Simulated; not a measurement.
# Cost against accuracy in the optics of TePb, part 2 of 2

Aim: to see which settings the spectrum of TePb depends on, and what each costs.

DFT, PBE, plane-wave PAW, default files, scalar-relativistic, independent-particle optical response without local fields.

So far, electronic dielectric constant ε∞, mean over x, y and z (by symmetry where fewer were run): step 2 (spectrum, PBE, no local fields) 29.3; step 4 (static response with local fields, r2SCAN) 24.0.

## Step 6: Norm-conserving files

Norm-conserving potentials need a higher cutoff and treat the core region otherwise than PAW, so they check the potentials.

This step: DFT, PBE, plane waves, norm-conserving files, scalar-relativistic, independent-particle optical response without local fields.

Input file input.yaml:

```yaml
crystal:
  lattice:
    - [0.0, 3.231, 3.231]
    - [3.231, 0.0, 3.231]
    - [3.231, 3.231, 0.0]
  atoms:
    - { symbol: Pb, position: [0.0, 0.0, 0.0] }
    - { symbol: Te, position: [0.5, 0.5, 0.5] }
kpoints:
  mp_grid: { grid: [6, 6, 6] }
scf:
  occupations: { method: fixed }
hamiltonian:
  xc: pbe
  pseudopotentials: { kind: nc }
output:
  optics:
    e_range: [0, 20]
    de: 0.05
    sigma: 0.1
    nscf_kmesh: { grid: [8, 8, 8] }
    bands: { spectra_wanted_up_to: 20 }
```

On the command line:

```sh
> dft run input.yaml --threads 4 --pin off --max-ram 8192MiB --backend cpu --events-out ev --progress --plain --runs-dir out
```

Numbers of over 12 decimals in the logs are rounded to 6 here.

The log of the run:

```text
[...]
Crystal: 2 atoms, lattice volume = 67.459 Å³
Basis set: ecut = 1120 eV, 5769 PW (Γ)
Bands: 19, of which v1, the nominal top of the filled ones, is band 15 counted from 1 (14 counted from 0)
[...]
k-points: 16 of 216
[...]
SCF 1 converged in 9 iterations: F = -5218.983720 eV  dr2 = 6.22e-8
[...]
SCF converged after 9 iterations
Free energy (F): -5218.983720 eV
[...]
Fermi energy:    8.937693 eV
[...]
(head of the table of spectra)
# eps_inf(xx yy zz) = 29.242924 29.242924 29.242924
# eps_inf_bands = all
# eps_inf_summed_bands(xx yy zz) = 29.171370 29.171370 29.171370
# eps_inf_completed(xx yy zz) = 29.242924 29.242924 29.242924
# k_sum = mesh_cells
# eps2_relative_error = 0.0015
# eps_inf_relative_error = 0.0037
# f_sum_n_eff(xx yy zz) = 25.404118 25.404118 25.404118 of n_electrons = 30.000000
# f_sum_n_eff_momentum_only(xx yy zz) = 26.920814 26.920814 26.920814
# n_bands = 51
# n_bands_set_by = photon_energy
# valid_up_to_ev = 30.658559
# evaluated_top_ev = 68.800000
# band_completion = completed
# lanczos_steps = 13
# wanted_up_to_ev = 20.000000
# change_inside_cells = 0.0004 (estimated)
```

It took 32 s on 4 threads of Arm Neoverse V2, shared host; peak memory 1.1 GiB; 2.1 min of CPU time.

This step gave:

```
electronic dielectric constant ε∞, mean over x, y and z (by symmetry where fewer were run)                                                          : 29.24
absorption onset, first axis (α over 10⁴ cm⁻¹, or the direct gap if that lies higher)                                                               : 0.9669 eV
main peak of Im epsilon, first axis                                                                                                                 : 1.911 eV
centre of weight of the strongest loss peak in the window                                                                                           : 14.27 eV
photocurrent from vertical transitions in a film 500 nm thick on a perfect mirror (two passes), AM1.5G, no front reflection, all carriers collected : 50.89 mA/cm²
least direct gap on the mesh                                                                                                                        : 0.7336 eV
bands summed                                                                                                                                        : 51
spectra valid up to                                                                                                                                 : 30.66 eV
program's estimate of the k-sum error in Im epsilon                                                                                                 : 0.15 %
electrons in the f-sum                                                                                                                              : 25.40
```

The Im ε has structure finer than the step of the table below, so its rows give means over 0.5 eV, whole bins alone (the curve runs from 0 to 20 eV). Peaks (eV: height): base run 1.90: 99.1; norm-conserving files 1.90: 98.9.

The runs together. Table of Im ε by photon energy; means over each step:

```
photon energy (eV)  base run  norm-conserving files
               0.5    0.0200                 0.0187
               1.0      2.31                   2.25
               1.5      31.4                   30.8
               2.0      81.0                   81.1
               2.5      30.7                   30.9
               3.0      12.3                   12.4
               3.5      6.07                   6.10
               4.0      3.46                   3.47
               4.5      2.28                   2.29
               5.0      1.79                   1.80
               5.5      2.81                   2.83
               6.0      4.43                   4.45
               6.5      4.90                   4.89
               7.0      4.94                   4.93
               7.5      3.21                   3.20
               8.0      2.15                   2.14
               8.5      1.78                   1.78
               9.0      1.66                   1.65
               9.5      1.87                   1.85
              10.0      1.55                   1.56
              10.5      1.16                   1.16
              11.0     0.945                  0.944
              11.5     0.771                  0.770
              12.0     0.703                  0.702
              12.5     0.626                  0.624
              13.0     0.544                  0.543
              13.5     0.471                  0.470
              14.0     0.386                  0.388
              14.5     0.331                  0.330
              15.0     0.343                  0.342
              15.5     0.315                  0.314
              16.0     0.263                  0.264
              16.5     0.203                  0.204
              17.0     0.197                  0.197
              17.5     0.162                  0.163
              18.0     0.438                  0.442
              18.5     0.599                  0.614
              19.0     0.435                  0.445
              19.5     0.388                  0.396
```

ε∞ goes from 29.3 to 29.2, the least direct gap goes from 0.730 to 0.734 eV, the onset goes from 0.964 to 0.967 eV and the main peak stays at 1.91 eV, at 1.3 times the base run's time.

## Step 7: Cost and result

Missteps, static runs and runs along another axis are left out of this table.

Times are for 4 threads of Arm Neoverse V2, shared host. The series side by side:

```
no.                                  run  electronic dielectric constant ε∞, mean over x, y and z (by symmetry where fewer were run)  least direct gap on the mesh (eV)  centre of weight of the strongest loss peak in the window (eV)     time  memory (GiB)
  1                             spectrum                                                                                       29.31                             0.7302                                                           14.36     24 s          0.79
  2                  spin-orbit coupling                                                                                       63.11                            0.09197                                                           14.28  4.7 min           1.7
  3  all-electron LAPW (k not converged)                                                                                       29.30                             0.7290                                                           14.47     22 s          0.56
  4                norm-conserving files                                                                                       29.24                             0.7336                                                           14.27     32 s           1.1
```

## Step 8: Summary of results

```yaml
electronic_dielectric_constant_eps_infinity_mean_over_x_y_and_z_by_symmetry_where_fewer_were_run_independent_particles: 29.3
absorption_onset_first_axis_alpha_over_1e4_cm_minus1_or_the_direct_gap_if_that_lies_higher: 0.964 eV
main_peak_of_im_epsilon_first_axis: 1.91 eV
centre_of_weight_of_the_strongest_loss_peak_in_the_window_first_axis: 14.4 eV
photocurrent_from_vertical_transitions_in_a_film_500_nm_thick_on_a_perfect_mirror_two_passes_am1p5g_no_front_reflection_all_carriers_collected: 51.0 mA/cm²
electronic_dielectric_constant_eps_infinity_mean_over_x_y_and_z_by_symmetry_where_fewer_were_run_static_response_with_local_fields_r2scan: 24.0
```

What this shows: ε∞ moves most in “spin-orbit coupling” (+115 %). It changes by under 1 % in “all-electron LAPW” and “norm-conserving files”. The absorption coefficient passes 10⁴ cm⁻¹ at 0.96 eV, in the infrared, so it absorbs across the visible. Across the runs of step 7 the electronic dielectric constant ε∞, mean over x, y and z (by symmetry where fewer were run) runs from 29.2 (norm-conserving files) to 63.1 (spin-orbit coupling), while the wall time spans a factor of 13. In the base spectrum excitons and phonon-assisted transitions are missing, and so are local fields; PBE gaps are as a rule too small, which pulls the onset down and ε∞ up, while the missing spin-orbit coupling works the other way with such heavy atoms. In the base run ε includes the program's bounded estimate of what the bands above those summed add. Spin-orbit coupling is left out of the base run although heavy atoms are present.

[Logs are printed without paths, hosts, clocks, repeated set-up lines and the standing remarks that a program may print on its own settings, such as how far it seeks lower states.]

[Hosts, paths, dates, database ids (printed as entryN), source tags and the programs' standing remarks are cut or masked in the printed files.]
